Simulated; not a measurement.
# Ge (I4_1/amd, 2 atoms in the cell): vibrational entropy S against temperature, fitted and tested on a withheld row

This is not the structure that Ge takes at ambient pressure and room temperature (diamond type); it is a model or a phase of other conditions.

System: Ge (I4_1/amd, 2 atoms in the cell), 2 Ge in the cell. Cell as run: a = 3.884, b = 3.884, c = 3.884 Å, angles 97.4, 97.4, 137.9°, 2 atoms. From the study “Lattice dynamics of Ge (I4_1/amd, 2 atoms in the cell)”.

Method: DFT PBEsol, scalar-relativistic, plane waves, PAW; PAW set soft_1. Settings shared by all rows: cutoff 420 eV, 16×16×16 k-mesh, 4×4×4 q-mesh, Methfessel-Paxton occupations, smearing width 0.2 eV, PAW set soft 1. These are harmonic frequencies at zero temperature: anharmonic shifts, linewidths and thermal expansion are left out.

Harmonic thermodynamic functions per atom, from the density of states. Interpolated from a 4×4×4 q mesh.

The table, with one value held back:

```tsv
temperature (K)	vibrational entropy S (J/mol-atom/K)
0	0.00
50	5.88
100	16.59
200	31.60
300	41.25
400	?
500	53.75
600	58.25
700	62.07
800	65.39
900	68.31
1000	70.93
```

**Question.** What vibrational entropy S should the row at temperature = 400 K hold? Fit a suitable law to the other rows.

**Law.** At high temperature the harmonic entropy is S = 3R [ln(T/θ₀) + 1] + b/T², with kθ₀ the geometric mean of ħω, so S − 3R ln T is a straight line in 1/T² (3R = 24.943 J/(mol K), T in K). Only rows from 300 K up are used. In symbols, S − 3R ln T = c0 + c1 (10⁴/T²), with vibrational entropy S in J/mol-atom/K.

**Fit.** Least squares on 7 rows: the means are 0.0338953 for 10⁴/T² and -101.288 for S − 3R ln T; the sums about the means are Sxx = 0.00758787 and Sxy = 0.0262658. So c1 = Sxy/Sxx = 3.4616 and c0 = -101.288 − c1 × 0.0338953 = -101.406.

```tsv
temperature (K)	10⁴/T²	S − 3R ln T	computed	fit	computed − fit
300	0.11111	-101.0217	41.25	41.250	0.000
500	0.04	-101.2635	53.75	53.746	0.004
600	0.027778	-101.3112	58.25	58.251	-0.001
700	0.020408	-101.3362	62.07	62.071	-0.001
800	0.015625	-101.3469	65.39	65.385	0.005
900	0.012346	-101.3649	68.31	68.312	-0.002
1000	0.01	-101.3729	70.93	70.932	-0.002
```

The intercept is 3R (1 − ln θ₀), so θ₀ = exp(1 − c0/3R) = 158 K, or 110 cm⁻¹.

**Prediction.** At temperature = 400 K, 10⁴/T² = 0.0625, the fit gives S − 3R ln T = -101.1897, so the law predicts 48.258 J/mol-atom/K. The computed value is 48.26 J/mol-atom/K, within one unit of its last digit of the prediction. The row lies between fitted rows, so this is an interpolation.

Run time: 7.3 min on 8 threads of Arm Neoverse V2, shared host (DFPT phonons, PBEsol, Ge, 2 atoms, k-mesh 16×16×16, cutoff 420 eV, q-mesh 4×4×4).

[Logs are printed without paths, hosts, clocks, repeated set-up lines and the standing remarks that a program may print on its own settings, such as how far it seeks lower states.]

[Hosts, paths, dates, database ids (printed as entryN), source tags and the programs' standing remarks are cut or masked in the printed files.]
